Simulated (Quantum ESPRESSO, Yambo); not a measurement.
# Excitons of LiBr (Fm-3m): kernels and approximations, part 3 of 3

Aim: follow the lowest exciton of LiBr (Fm-3m) as the mesh is refined.

Quantum ESPRESSO 7.5 and Yambo 5.3.0; PBE and many-body steps on it, plane waves. Known limits of the many-body steps: not at the basis limit; no spin-orbit coupling; bindings not settled in the k mesh.

So far. Step 9 (Finite momentum (q 3)): The lowest state lies at 7.449 eV.

### Step 12. Empty states on the mesh, 8×8×8 mesh, 53 bands

This step: Quantum ESPRESSO 7.5; DFT, PBE, plane waves, norm-conserving pseudopotentials.

Contents of pw.in:

```
&control
  calculation = 'nscf'
  prefix = 'x'
  outdir = 'o'
  pseudo_dir = 'pseudo'
/
&system
  ibrav = 0
  nat = 2
  ntyp = 2
  ecutwfc = 76.0
  nbnd = 53
  force_symmorphic = .true.
/
&electrons
  conv_thr = 1e-9
  electron_maxstep = 80
  diago_full_acc = .true.
  diago_thr_init = 5e-6
/
ATOMIC_SPECIES
  Li 6.94 Li.upf
  Br 79.904 Br.upf
CELL_PARAMETERS angstrom
  0.0000000000 2.7506500000 2.7506500000
  2.7506500000 0.0000000000 2.7506500000
  2.7506500000 2.7506500000 0.0000000000
ATOMIC_POSITIONS crystal
  Li 0.0000000000 0.0000000000 0.0000000000
  Br 0.5000000000 0.5000000000 0.5000000000
K_POINTS automatic
  8 8 8 0 0 0
```

Command:

```sh
OMP_NUM_THREADS=1 mpirun -n 4 pw.x -nk 4 -in pw.in > pw.out
```

What it wrote:

```text
[banner, memory and clock lines left out]
Program PWSCF v.7.5 starts

     Atomic positions and unit cell read from directory:
     o/x.save/

     Message from routine setup:
     using ibrav=0 with symmetry is DISCOURAGED, use correct ibrav instead

     G-vector sticks info

     bravais-lattice index     =            0
     lattice parameter (alat)  =       7.3510  a.u.
     unit-cell volume          =     280.8876 (a.u.)^3
     number of atoms/cell      =            2
     number of atomic types    =            2
     number of electrons       =        20.00
[...]
53.2529  53.2529  53.2529  55.4866  55.4866

          k = 0.0884 0.0884-0.0884 (  3143 PWs)   bands (ev):

[...]
53.8565  54.6349  54.6349  55.1223  55.1223

          k = 0.1768 0.1768-0.1768 (  3134 PWs)   bands (ev):

[...]
38.9074  43.0001  43.9330  43.9330  45.1825  45.1825  46.3389  46.4019
    46.4019  46.6164  47.5869  49.9230  50.1303  50.1303  51.1824  51.1824
    53.3045  53.3045  54.5577  58.1666  58.5950

          k = 0.2652 0.2652-0.2652 (  3148 PWs)   bands (ev):

     [... further k-points ...]

     highest occupied, lowest unoccupied level (ev):     3.6882    8.6263

     XML data file, pseudopotentials, collected wavefunctions
```

Elapsed: 4.6 s, on 4 MPI ranks of AMD EPYC 9R45, shared host; peak memory 0.28 GiB.

This step gave:

```yaml
gap: 4.938 eV
k_of_the_valence_top: 0, 0, 0
k_of_the_conduction_bottom: 0, 0, 0
least_direct_gap: 4.938 eV
k_points_computed: 29
lowest_point_of_the_top_converged_band_above_the_valence_top: 51.3903 eV
```

On this mesh the gap is 4.938 eV.

### Step 13. Conversion and set-up

This step: Yambo 5.3.0; conversion and set-up on PBE, plane waves, norm-conserving pseudopotentials.

Command:

```sh
(cd o/x.save; p2y > p2y.log; mv SAVE ../..); yambo > setup.log
```

What it wrote:

```text
 Yambo, version 5.3.0

 [02] CORE Variables Setup
 =========================

  [02.01] Unit cells
  ==================

  Cell kind             :  FCC
  Atoms in the cell     :  Li  Br
  number of Li atoms    :  1
  number of Br atoms    :  1

  List of atomic masses
  Mass of Li    :  6.940000
  Mass of Br    :  79.90400

  List of atomic coordinates    : [cc]
  Li1       :  0.000000  0.000000  0.000000  order 1
  Br1       :  5.197975  5.197975  5.197975  order 2

  Alat factors          :  5.197975  5.197975  5.197975 [a.u.]
  Direct lattice volume :  280.8876 [a.u.]
[...]
Q [ 1]         [rlu]:  0.000000  0.000000  0.000000
 Q [ 2]         [rlu]: -0.48872E-17 -0.48872E-17  0.12500
 Q [ 3]         [rlu]: -0.97745E-17 -0.97745E-17  0.25000
[...]
Q [ 8]         [rlu]: -0.97745E-17  0.12500      0.37500
 Q [ 9]         [rlu]: -0.19456E-16  0.12500      0.50000
 Q [10]         [rlu]:  0.19549E-16  0.12500     -0.37500
     [... 17 further rows ...]
 Q [28]         [rlu]:  0.125000 -0.500000 -0.375000
 Q [29]         [rlu]:  0.250000 -0.500000 -0.250000

  [03.01] X indexes
  =================

   [03.01.01] Sigma indexes
   ========================

 [06] Game Over & Game summary
```

### Step 14. k mesh (8×8×8)

This step: Bethe-Salpeter equation on PBE with a scissors shift, plane waves, norm-conserving pseudopotentials.

Contents of bse11.in:

```
optics
bss
bse
em1s
dipoles
rim_cut
RandQpts= 1000000
RandGvec= 1 RL
Chimod= "HARTREE"
BSKmod= "SEX"
BSEmod= "resonant"
BSSmod= "h"
BSENGexx= 30 Ry
BSENGBlk= 4 Ry
% BSEQptR
 1 | 1 |
%
% BSEBands
 8 | 15 |
%
% BEnRange
 0 | 12 | eV
%
% BDmRange
 0.1 | 0.1 | eV
%
BEnSteps= 121
% BLongDir
 1 | 0 | 0 |
%
% BndsRnXs
 1 | 53 |
%
NGsBlkXs= 4 Ry
% LongDrXs
 1 | 1 | 1 |
%
% KfnQP_E
 2.957 | 1.0 | 1.0 |
%
BSHayTrs= -0.02
```

Command:

```sh
OMP_NUM_THREADS=1 mpirun -n 4 yambo -F bse11.in -J bse11 -C bse11 > bse11.log
```

What it wrote:

```text
 Yambo, version 5.3.0

 [02] CORE Variables Setup
 =========================

  [... cell, symmetries and grids as in the set-up ...]

  [02.05] Energies & Occupations
  ==============================

  [X] === General ===
  [X] Electronic Temperature                        :  0.000000  0.000000 [eV K]
  [X] Bosonic    Temperature                        :  0.000000  0.000000 [eV K]
  [X] Finite Temperature mode                       : no
  [X] El. density                                   :  0.48050E+24 [cm-3]
[...]
============================

   [08.01.07] Haydock Solver in the optics basis @q1 using the hermitian scheme
   ============================================================================

   Accuracy (requested)      : -0.020000 [o/o]

   [WARNING] [EPS_extend] Possible inaccuracy in the EPS prolungation

   [WARNING] [EPS_extend] Possible inaccuracy in the EPS prolungation

   [WARNING] [EPS_extend] Possible inaccuracy in the EPS prolungation

[...]
[WARNING] [EPS_extend] Possible inaccuracy in the EPS prolungation

   [WARNING] [EPS_extend] Possible inaccuracy in the EPS prolungation
   Iterations                :   91

 [11] Game Over & Game summary
```

Numbers from this step:

```yaml
transitions_in_the_window: 7680
direct_gap_of_the_transition_levels: 7.895 eV
```

Field along x; broadening 0.1 eV; transition window only. Limits: finite bands, cutoff and mesh; no spin-orbit coupling; exciton not shown settled in the k mesh. ε₂ against photon energy; read off at these points:

```tsv
photon energy (eV)	BSE	no electron-hole interaction
0.00	0.0120	0.00816
0.30	0.0129	0.00862
0.60	0.0139	0.00913
1.00	0.0153	0.00988
1.30	0.0166	0.0105
1.60	0.0180	0.0112
1.90	0.0196	0.0120
2.30	0.0222	0.0131
2.60	0.0244	0.0141
2.90	0.0271	0.0152
3.20	0.0302	0.0164
3.60	0.0354	0.0183
3.90	0.0403	0.0200
4.20	0.0463	0.0219
4.50	0.0539	0.0241
4.90	0.0677	0.0277
5.20	0.0823	0.0310
5.50	0.103	0.0350
5.80	0.133	0.0399
6.20	0.206	0.0484
6.50	0.319	0.0571
6.80	0.594	0.0690
7.10	1.79	0.0865
7.40	10.9	0.117
7.50	6.38	0.133
7.70	14.7	0.206
7.80	12.1	0.321
8.10	7.60	0.346
8.20	10.7	0.424
8.40	3.06	1.30
8.80	5.92	2.14
9.10	2.45	3.70
9.40	4.58	3.24
9.60	8.49	6.43
9.70	5.33	5.34
10.10	4.13	4.07
10.40	6.88	6.77
10.60	10.2	8.31
10.70	8.40	8.04
11.00	4.11	3.98
11.40	3.44	7.12
11.70	3.19	5.54
12.00	2.24	8.21
```

The window of bands is narrower than in the first exciton run, so this row is not like for like with it.

The program warns that the window of bands cuts a degenerate level, which breaks the symmetry of states and spectrum.

### Step 15. Empty states on the mesh, 12×12×12 mesh, 53 bands

This step: Quantum ESPRESSO 7.5; DFT, PBE, plane waves, norm-conserving pseudopotentials.

Edit pw.in of step 12 so:

```diff
@@ -31,2 +31,2 @@
 K_POINTS automatic
-  8 8 8 0 0 0
+  12 12 12 0 0 0
```

Command:

```sh
OMP_NUM_THREADS=1 mpirun -n 4 pw.x -nk 4 -in pw.in > pw.out
```

What it wrote:

```text
[banner, memory and clock lines left out]
Program PWSCF v.7.5 starts

     Atomic positions and unit cell read from directory:
     o/x.save/

     Message from routine setup:
     using ibrav=0 with symmetry is DISCOURAGED, use correct ibrav instead

     G-vector sticks info

     bravais-lattice index     =            0
     lattice parameter (alat)  =       7.3510  a.u.
     unit-cell volume          =     280.8876 (a.u.)^3
     number of atoms/cell      =            2
     number of atomic types    =            2
     number of electrons       =        20.00
[...]
53.2529  53.2529  53.2529  55.4866  55.4866

          k = 0.0589 0.0589-0.0589 (  3140 PWs)   bands (ev):

[...]
53.6393  54.4528  54.4528  54.7419  54.7419

          k = 0.1179 0.1179-0.1179 (  3122 PWs)   bands (ev):

[...]
40.5291  42.9400  42.9400  44.0287  45.6825  45.6825  45.9567  47.0865
    47.0865  48.4257  48.5939  48.5939  49.0630  50.5538  51.8602  51.8602
    54.2284  54.2284  54.6081  56.1158  56.1163

          k = 0.1768 0.1768-0.1768 (  3134 PWs)   bands (ev):

     [... further k-points ...]

     highest occupied, lowest unoccupied level (ev):     3.6936    8.6263

     XML data file, pseudopotentials, collected wavefunctions
```

The job ended after 8.1 s (4 MPI ranks; peak memory 0.29 GiB).

Numbers from this step:

```
gap                                                           : 4.933 eV
k of the valence top                                          : 0, 0.0833, -0.0833
k of the conduction bottom                                    : 0, 0, 0
least direct gap                                              : 4.938 eV
k points computed                                             : 72
lowest point of the top converged band, above the valence top : 51.0483 eV
```

On this mesh the gap is 4.933 eV.

### Step 16. Conversion and set-up

This step: Yambo 5.3.0; conversion and set-up on PBE, plane waves, norm-conserving pseudopotentials.

Command:

```sh
(cd o/x.save; p2y > p2y.log; mv SAVE ../..); yambo > setup.log
```

What it wrote:

```text
 Yambo, version 5.3.0

 [02] CORE Variables Setup
 =========================

  [02.01] Unit cells
  ==================

  Cell kind             :  FCC
  Atoms in the cell     :  Li  Br
  number of Li atoms    :  1
  number of Br atoms    :  1

  List of atomic masses
  Mass of Li    :  6.940000
  Mass of Br    :  79.90400

  List of atomic coordinates    : [cc]
  Li1       :  0.000000  0.000000  0.000000  order 1
  Br1       :  5.197975  5.197975  5.197975  order 2

  Alat factors          :  5.197975  5.197975  5.197975 [a.u.]
  Direct lattice volume :  280.8876 [a.u.]
[...]
Q [ 2]         [rlu]:  0.25662E-17  0.25662E-17  0.83333E-01
 Q [ 3]         [rlu]: -0.25020E-16 -0.25020E-16  0.16667
[...]
Q [ 8]         [rlu]: -0.61707E-17  0.83333E-01  0.83333E-01
 Q [ 9]         [rlu]:  0.13678E-17  0.83333E-01  0.16667
 Q [10]         [rlu]: -0.25020E-16  0.83333E-01  0.25000
     [... 38 further rows ...]
 Q [49]         [rlu]:  0.083333  0.250000  0.333333
 Q [50]         [rlu]:  0.083333  0.250000  0.416667

 Remaining 22 points informations can be written running with -fatlog

  [03.01] X indexes
  =================

   [03.01.01] Sigma indexes
   ========================

 [06] Game Over & Game summary
```

### Step 17. k mesh (12×12×12)

This step: Bethe-Salpeter equation on PBE with a scissors shift, plane waves, norm-conserving pseudopotentials.

Contents of bse13.in:

```
optics
bss
bse
em1s
dipoles
rim_cut
RandQpts= 1000000
RandGvec= 1 RL
Chimod= "HARTREE"
BSKmod= "SEX"
BSEmod= "resonant"
BSSmod= "d"
BSENGexx= 30 Ry
BSENGBlk= 4 Ry
% BSEQptR
 1 | 1 |
%
% BSEBands
 9 | 12 |
%
% BEnRange
 0 | 11 | eV
%
% BDmRange
 0.1 | 0.1 | eV
%
BEnSteps= 111
% BLongDir
 1 | 0 | 0 |
%
% BndsRnXs
 1 | 53 |
%
NGsBlkXs= 4 Ry
% LongDrXs
 1 | 1 | 1 |
%
% KfnQP_E
 2.957 | 1.0 | 1.0 |
%
WRbsWF
```

Command:

```sh
OMP_NUM_THREADS=1 mpirun -n 4 yambo -F bse13.in -J bse13 -C bse13 > bse13.log
```

What it wrote:

```text
 Yambo, version 5.3.0

 [02] CORE Variables Setup
 =========================

  [... cell, symmetries and grids as in the set-up ...]

  [02.05] Energies & Occupations
  ==============================

  [X] === General ===
  [X] Electronic Temperature                        :  0.000000  0.000000 [eV K]
  [X] Bosonic    Temperature                        :  0.000000  0.000000 [eV K]
  [X] Finite Temperature mode                       : no
  [X] El. density                                   :  0.48050E+24 [cm-3]
[...]
[08.01.04] Independent Particles properties @q1
   ===============================================

   ==========================================================

   [BSE] Exchange components :   821
   [BSE] Correlation components :    51   331

    [08.01.05.01] Screened interaction header I/O
    =============================================

    [08.01.05.02] Main kernel loop
    ==============================

    [08.01.05.03] Wave-Function Phases
    ==================================

    [BSE] WF phases found       :  84.60648 [o/o]

   [08.01.06] BSE solver(s) @q1
   ============================

   [08.01.07] Diago Solver @q1
   ===========================

 [11] Game Over & Game summary
```

This step gave:

| Quantity | Value |
| --- | --- |
| transitions in the window | 6912 |
| direct gap of the transition levels | 7.895 eV |
| lowest state | 7.526 eV |
| first strong exciton (over a fiftieth of the strongest listed) | 7.526 eV |
| binding of the lowest state below the direct gap | 0.3687 eV |
| Coulomb term of one mesh cell | 0.3127 eV |

The binding is 1.2 times the screened Coulomb term of one mesh cell (0.31 eV), so it is not shown settled.

The lowest state lies at 7.526 eV, 0.369 eV under the direct gap.

The ε₂ has structure finer than the step of the table below, so its rows give means over 0.5 eV, whole bins alone (the curve runs from 0 to 11 eV). Peaks (eV: height): BSE 7.70: 9.05, 8.10: 11.8, 9.30: 6.86, 10.80: 6.36; no electron-hole interaction 9.40: 5.37, 9.80: 5.98, 10.50: 9.33.

Field along x; broadening 0.1 eV; transition window only. Limits: finite bands, cutoff and mesh; no spin-orbit coupling; exciton not shown settled in the k mesh. ε₂ against photon energy; means over each step:

```tsv
photon energy (eV)	BSE	no electron-hole interaction
0.5	0.00969	0.00661
1.0	0.0110	0.00734
1.5	0.0126	0.00819
2.0	0.0147	0.00921
2.5	0.0172	0.0104
3.0	0.0206	0.0119
3.5	0.0250	0.0137
4.0	0.0311	0.0161
4.5	0.0400	0.0190
5.0	0.0535	0.0230
5.5	0.0759	0.0284
6.0	0.119	0.0361
6.5	0.220	0.0479
7.0	0.669	0.0683
7.5	6.02	0.118
8.0	9.15	0.404
8.5	4.08	0.971
9.0	3.34	3.04
9.5	5.26	4.50
10.0	2.43	4.75
10.5	2.82	8.00
```

The window of bands is narrower than in the first exciton run, so this row is not like for like with it.

The program warns that the window of bands cuts a degenerate level, which breaks the symmetry of states and spectrum.

### Step 18. The runs together

```tsv
run	mesh	transitions	broadening (eV)	direct gap (eV)	lowest state (eV)	binding (eV)	mesh cell's term (eV)	tallest peak (eV)	height
excitons	6×6×6	3888	0.1	7.895	7.255	0.640	0.622	7.80	22.5
triplet (no exchange term)	6×6×6	3240	0.1	7.895	7.194	0.701	0.622	-	-
beyond Tamm-Dancoff	6×6×6	1944	0.1	7.895	7.259	0.636	0.622	7.80	20.3
finite momentum (q 2)	6×6×6	2592	0.1	-	7.325	-	-	7.90	14.2
finite momentum (q 3)	6×6×6	2592	0.1	-	7.449	-	-	10.40	9.75
RPA with local fields (no direct term)	6×6×6	3888	0.1	7.895	-	-	-	10.50	8.97
k mesh (8×8×8)	8×8×8	7680	0.1	7.895	-	-	-	7.70	14.7
k mesh (12×12×12)	12×12×12	6912	0.1	7.895	7.526	0.369	0.313	8.10	11.8
```

### Step 19. Results

```yaml
excitons: lowest state 7.255 eV (not settled in the k mesh)
triplet_no_exchange_term: lowest state 7.194 eV (not settled in the k mesh)
beyond_tamm_dancoff: lowest state 7.259 eV (not settled in the k mesh)
finite_momentum_q_2: lowest state 7.325 eV (not settled in the k mesh)
finite_momentum_q_3: lowest state 7.449 eV (not settled in the k mesh)
rpa_with_local_fields_no_direct_term: tallest peak 10.5 eV
k_mesh_8x8x8: tallest peak 7.7 eV
k_mesh_12x12x12: lowest state 7.526 eV (not settled in the k mesh)
```

What this shows: On the 6×6×6 mesh the lowest exciton lies at 7.255 eV, 0.640 eV below the direct gap; one cell of the mesh carries a screened Coulomb term of 0.62 eV, so this binding is not shown settled. Triplet (no exchange term), against «excitons (6×6×6)»: the lowest state moves by −0.061 eV (keys changed: BSEBands, BSENGexx, BEnSteps, BEnRange and the band window). Triplets are dark. Beyond Tamm-Dancoff, against «excitons (6×6×6)»: the lowest state stays within 0.01 eV (keys changed: BSEBands, BSEmod, BEnSteps, BEnRange and the band window). Finite momentum (q 2), against «excitons (6×6×6)»: the lowest state moves by +0.070 eV (keys changed: BSEBands, BSEQptR, BEnSteps, BEnRange and the band window). Finite momentum (q 3), against «excitons (6×6×6)»: the lowest state moves by +0.194 eV (keys changed: BSEBands, BSEQptR, BEnSteps, BEnRange and the band window). RPA with local fields (no direct term), against «excitons (6×6×6)»: the tallest peak goes from 7.80 eV to 10.50 eV (keys changed: BSKmod, BSSmod and BSHayTrs). k mesh (8×8×8), against «excitons (6×6×6)»: the tallest peak goes from 7.80 eV to 7.70 eV (keys changed: BndsRnXs, NGsBlkXs, BSEBands, BSENGBlk, BSSmod, BEnSteps, BEnRange, BSHayTrs, the mesh and the band window). k mesh (12×12×12), against «k mesh (8×8×8)»: the tallest peak goes from 7.70 eV to 8.10 eV (keys changed: BSEBands, BSSmod, BEnSteps, BEnRange, BSHayTrs, the mesh and the band window). A rigid shift treats all transitions alike. In the G0W0 table the openings from the upper filled bands to the empty bands at the same k run from +2.96 to +3.58 eV (median +3.27), where the shift is +2.96 eV, so peaks stand off by such differences. Lines within a few meV of each other can be one level split by numerical noise, or distinct levels. Screening is static and electronic alone, and only transitions inside the band window count. The many-body steps are scalar-relativistic: spin-orbit coupling is not in them.

[Paths, hosts, dates, memory and timing lines, banners, echoed tables and standing remarks are left out of the program output.]

[Logs are printed without paths, hosts, clocks, repeated set-up lines and the standing remarks that a program may print on its own settings, such as how far it seeks lower states.]

[Runs of the session that timed out or met a known fault of the program may be left out.]

[Hosts, paths, dates, database ids (printed as entryN), source tags and the programs' standing remarks are cut or masked in the printed files.]
